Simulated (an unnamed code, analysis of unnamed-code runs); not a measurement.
## BV in C (Fd-3m): charge-transition levels and formation energies

Aim: at which Fermi levels does BV in C (Fd-3m) change its charge? The model is a cell of 216 host atoms with 1 site emptied and 1 B put on a site of the host.

Program: the unnamed code. Level of theory: place-levels on LDA runs: charge-transition levels and formation energies with image-charge correction and potential alignment at the atomic sites. Results are calculated unless marked as measured.

**What experiment says.**

“Fermi level pinning by defects can explain the large reported carbon 1s binding energy variations in diamond” (2019, arxiv:1902.02958) quotes from earlier work for C, diamond (bulk crystal): band gap (band gap, experimental literature value) 5.5 eV [literature value quoted in passing in the introduction; temperature not stated].

### Step 1. Starting point

The cell holds 215 atoms: 214 C and 1 B. Cell: a = 10.595 Å, b = 10.595 Å, c = 10.595 Å, α = 90.0°, β = 90.0°, γ = 90.0°. It derives from C (space group Fd-3m). Nearest the centre at fractional (0.375, 0.375, 0.375): B105 at 0.76 Å, C16 at 1.92 Å, C78 at 1.92 Å, C31 at 1.92 Å, C107 at 1.92 Å, C106 at 1.92 Å, C108 at 1.92 Å, C35 at 2.61 Å.

Screening for the image-charge correction: ε∞ = 5.84, ε0 = 5.84, computed on the host (DFPT, PBEsol, on the LDA cell), and a cell off the functional's own equilibrium shifts the ionic part.

The cell's shortest repeat is 10.6 Å.

### Step 2. What was run first

A transition level is the Fermi level at which two charge states cost the same, so each charge needs its own total energy, at its own relaxed structure.

Each atom starts 0.05 Å or so off its site in a random direction: a symmetric start keeps its symmetry, and would miss off-centre moves and Jahn–Teller distortions. Forces are taken at the zone centre alone. The cell holds 1 electron more than the neutral one, with a uniform background that keeps it neutral on the whole. The moment is locked at 2 μB to get this spin state; other moments, where tried, are runs of their own.

The sampling was tested on the host first: at the k-points planned (1x1x1 Gamma-centred) its energy lies 0.009 eV an atom from the dense-mesh value, under the bound of 0.02 eV set for this test; that bounds the host's error, not the defect's.

One of the inputs; charge, spin and start change from state to state.

Input file qm1_M2.relax_smeared/input.yaml:

```yaml
crystal:
  lattice:
    - [3.53172937, 0.0, 0.0]
    - [0.0, 3.53172937, 0.0]
    - [0.0, 0.0, 3.53172937]
  atoms:
    - { symbol: C, position: [0.0, 0.0, 0.0] }
    - { symbol: C, position: [0.0, 0.5, 0.5] }
    - { symbol: C, position: [0.5, 0.0, 0.5] }
    - { symbol: C, position: [0.5, 0.5, 0.0] }
    - { symbol: C, position: [0.25, 0.25, 0.25] }
    - { symbol: C, position: [0.25, 0.75, 0.75] }
    - { symbol: C, position: [0.75, 0.25, 0.75] }
    - { symbol: C, position: [0.75, 0.75, 0.25] }
  supercell: [3, 3, 3]
  defects: [{ vacancy: 108 }, { substitution: { at: 104, symbol: B } }]
total_charge: -1
basis:
  ecutwfc: 420
  xc_grid: 2
hamiltonian:
  xc: lda
kpoints:
  mp_grid: { grid: [1, 1, 1] }
magnetization:
  spin_polarized: true
  initial_magnetization: 2
  spin_locking: { lock_magnetization: hard }
scf:
  occupations: { method: fermi_dirac, width: 0.01 }
  max_iter: 60
output:
  forces: true
  charged_corrections:
    epsilon: 5.84
    static_epsilon: 5.84
    defect_position: [0.375, 0.375, 0.375]
relax:
  f_tol: 0.01
  max_steps: 80
  random_displacement: { amplitude: 0.05, seed: 226 }
checkpoint:
  write: "../qm1_M2.relax_smeared.run"
  compress: false
  write_wavefunctions: true
  write_every: 100000
```

Command:

```console
dft run input.yaml --threads 12 --pin off --max-ram 56524MiB --backend cuda --events-out ev --progress --plain --runs-dir out
```

The run of this state that the levels use, under LDA:

Input file qm1_M2.point/input.yaml:

```yaml
crystal:
  checkpoint: "../qm1_M2.relax_smeared.run"
  host: checkpoint
total_charge: -1
basis:
  ecutwfc: 420
  xc_grid: 2
hamiltonian:
  xc: lda
kpoints:
  mp_grid: { grid: [1, 1, 1] }
magnetization:
  spin_polarized: true
  initial_magnetization: 2
  spin_locking: { lock_magnetization: hard }
scf:
  occupations: { method: fermi_dirac, width: 0.01 }
  max_iter: 60
output:
  forces: true
  eigenvalues: true
  charged_corrections:
    epsilon: 5.84
    static_epsilon: 5.84
    defect_position: [0.375, 0.375, 0.375]
  eigenstates: { localisation: true }
  populations: true
  efg: {}
  band_densities: [{ bands: [v1, v1] }, { bands: [c1, c1] }]
  write_density: true
  write_potential: true
  volumetric_format: npy
  elf: true
checkpoint:
  write: "../qm1_M2.point.run"
  compress: false
  write_wavefunctions: false
  write_every: 100000
```

Relaxations under LDA at the zone centre alone; times on 1 × NVIDIA GB200 with 12 threads of Arm Neoverse V2, shared host:

```tsv
charge	moment (μB)	occupations	outcome	steps	largest displacement against the far atoms (Å)	time
−1	2	fermi-dirac	converged	6	0.10	8.8 s
0	1	fermi-dirac	converged	8	0.11	15 s
```

Single points under LDA at the zone centre alone; times on 1 × NVIDIA GB200 with 12 threads of Arm Neoverse V2, shared host:

```tsv
charge	moment (μB)	occupations	outcome	time
−1	2	fermi-dirac	converged	8.4 s
0	1	fermi-dirac	converged	11 s
```

Distances (Å) from the ideal centre to the nearest atoms after relaxation with LDA:

```tsv
charge	moment (μB)	1.	2.	3.	4.	5.	6.
−1	2	B 0.73	C 1.93	C 1.93	C 1.93	C 1.99	C 2.00
0	1	B 0.80	C 1.94	C 1.94	C 1.94	C 1.99	C 2.02
```

### Step 3. Placing the levels, LDA

A charged cell interacts with its images and the background, and its potential has another zero than the host's. place-levels removes the first by a point-charge model, screened by the static dielectric constant since the ions have relaxed around the charge, and the second by comparing potentials at atoms far from the defect.

The host is a run of the defect-free crystal in the same cutoffs, grids and k-points, so that basis and sampling errors cancel in part in the differences. The host is run in a cell of 8 atoms on a matching mesh. Its band edges are searched through the zone by a band path, so the gap is smaller than, or equal to, that on the mesh. Chemical potentials are energies per atom of C (diamond) and B (alpha-rhombohedral (B12)), run with the same functional and cutoff. Carbon is taken as diamond, which semilocal functionals can put about 0.1 eV an atom over graphite.

Input file levels.point.yaml:

```yaml
host:
  run: host.point.run
states: [qm1_M2.point.run, q0_M1.point.run]
geometry_from:
  qm1_M2.point.run: qm1_M2.relax_smeared.run
  q0_M1.point.run: q0_M1.relax_smeared.run
chemical_potentials:
  C:
    energy: -242.992617
    dataset: <sha256 of the dataset>
  B:
    energy: -149.773834
    dataset: "<sha256 of the dataset>"
epsilon: 5.84
static_epsilon: 5.84
vertical:
  - { from: qm1_M2.point.run, to: qm1_M2.point_neutral.run }
```

Command:

```console
dft place-levels levels.point.yaml -- --threads 12 --pin off --max-ram 56524MiB --backend cuda --max-vram 157GiB
```

Numbers of over 12 decimals in the logs are rounded to 6 here.

Log:

```text
[... repeated set-up lines and file paths are left out, and long positions are rounded to six places ...]
(0/-1) 1.681 eV above the valence edge, 2.486 eV under the conduction edge
formation energy of charge 0: +5.342 eV with the Fermi level at the valence edge
formation energy of charge -1: +7.022 eV with the Fermi level at the valence edge
vertical -1 to 0: no energy, since no alignment is typed
  the change from vertical[0].from (qm1_M2.point.run) to vertical[0].to (qm1_M2.point_neutral.run): by its potential at epsilon 5.84 it stands at 0.442 0.442 0.442, with an rms radius of about 3.1 Å (1.8 1.8 1.8 Å across the planes of the cell's vectors); [...]
  edges by lda, gap 4.167 eV; the host is sampled to repeats of 10.60 Å
  the defect's cells are sampled to repeats of 10.60 Å, like sampling
  charge 0: +0.003 eV for its dipole among its images, +0.000 omitted
  states[1] (q0_M1.point.run): levels filled in part (TS 0.001 eV): its energy is of no whole electron's
  charge -1: -52127.7239 eV with its correction of +0.414 eV, at epsilon 5.84, aligned at sites: -0.0841 eV, mean over 100 atomic sites at or beyond 5.30 Å from the defect at [0.3750, 0.3750, 0.3750], with -0.000000 for the charge's moments and without [...]
  of states[1] (q0_M1.point.run): its only k-point is the zone centre, where a defect's energies can be off by tenths of an eV or more: see "From the zone centre to a mesh" in the quickstart; [...]
  of states[0] (qm1_M2.point.run): its only k-point is the zone centre, where a defect's energies can be off by tenths of an eV or more: see "From the zone centre to a mesh" in the quickstart; [...]
  of vertical[0].from (qm1_M2.point.run): its only k-point is the zone centre, where a defect's energies can be off by tenths of an eV or more: see "From the zone centre to a mesh" in the quickstart; [...]
  vertical[0].to (qm1_M2.point_neutral.run): levels filled in part (TS 0.014 eV): its energy is of no whole electron's
  of vertical[0].to (qm1_M2.point_neutral.run): its only k-point is the zone centre, where a defect's energies can be off by tenths of an eV or more: see "From the zone centre to a mesh" in the quickstart; [...]
```

Elapsed: 0.6 s, on 12 threads of Arm Neoverse V2, shared host.

Levels between the charges placed, in eV above the valence top:

```tsv
	gap (eV)	(0/−1)
LDA	4.17	1.68
```

Corrections by state:

```tsv
charge	moment (μB)	image terms and alignment (eV)	band filling (eV)	ε used	over the lowest of its charge, as the program ranks them, band filling apart (eV)
0	1.0	0.003	-	-	0.000
−1	2.0	0.414	-	5.84	0.000
```

The charged structures listed were also run neutral, and place-levels reads from each pair, by the potential or the spins, how wide the charge is by which they differ; that can be the carrier of either run.

```tsv
charge	rms radius (Å)	spread where it is widest against the cell (Å)	wide from (Å)	reading
−1	3.1	1.80	1.84	narrow
```

The neutral runs of these pairs need not share the spin of the lowest neutral state, and very wide values only mean spread over the cell.

From the program's caveats on the states, each cut to its opening words:

- charge 0 (1 μB), −1 (2 μB): its only k-point is the zone centre, where a defect's energies can be off by tenths of an eV or more
- charge 0 (1 μB), −1 (2 μB): it set out from the moments of a save, which an earlier run chose

Chemical potentials of the elements' reference phases, run alike. Formation energy by charge state (elemental references; gap 4.17 eV):

```tsv
charge	at valence top (eV)	at conduction bottom (eV)	correction included (eV)
0	5.34	5.34	0.00
−1	7.02	2.86	0.41
```

```tsv
Fermi level (eV)	lowest formation energy (eV)
0.00	5.34
0.38	5.34
0.76	5.34
1.14	5.34
1.51	5.34
1.89	5.13
2.27	4.75
2.65	4.37
3.03	3.99
3.41	3.61
3.79	3.23
4.17	2.86
```

### Step 4. What came out

| Quantity | Value |
| --- | --- |
| gap of the host | 4.17 eV (LDA) |
| level (0/minus 1) | 1.68 eV above the valence top |
| lowest of the charges placed, just above the valence top (0.02 eV) | 0 |
| lowest of the charges placed, just below the conduction bottom (0.02 eV) | −1 |
| lowest formation energy at mid-gap of the charges run, elemental references | 4.94 eV |

In words: Of the charges placed (−1 and 0), the lowest changes at 1.68 eV (0/−1) above the valence top, in a gap of 4.17 eV. Charges above 0 and below −1 were not placed, so these runs say nothing of levels that involve them. States placed: 0 at 1 μB; −1 at 2 μB. Other spin states or structures, where not listed, weren't placed. B is taken at its element; compounds, which aren't counted here, bound the chemical potentials and would shift these formation energies. Limits: LDA makes the gap too small and tends to spread out bound carriers.

Comparison with the measured values:

```
                             quantity  measured              LDA
band gap (least gap of the host) (eV)       5.5  4.17 (-1.33 eV)
```

Measured values from arxiv:1902.02958 (2019).

Verdict: The band gap is off by -1.33 eV: a clear miss. Local and semilocal functionals usually give gaps below the measured ones. Zero-point and thermal motion shift the measured gap.

[Logs are printed without paths, hosts, clocks, repeated set-up lines and the standing remarks that a program may print on its own settings, such as how far it seeks lower states.]

[Hosts, paths, dates, database ids (printed as entryN), source tags and the programs' standing remarks are cut or masked in the printed files.]

[Where a table of states has a column of steps, it counts the stored structures, which are thinned; the runs took as many ionic steps or more.]

[A defect's name tells the site on which it was built; relaxed atoms can leave that site.]

[For some hosts the program warned that the k-mesh of the response run may be too coarse for force constants and the static dielectric constant; such warnings are not shown here.]
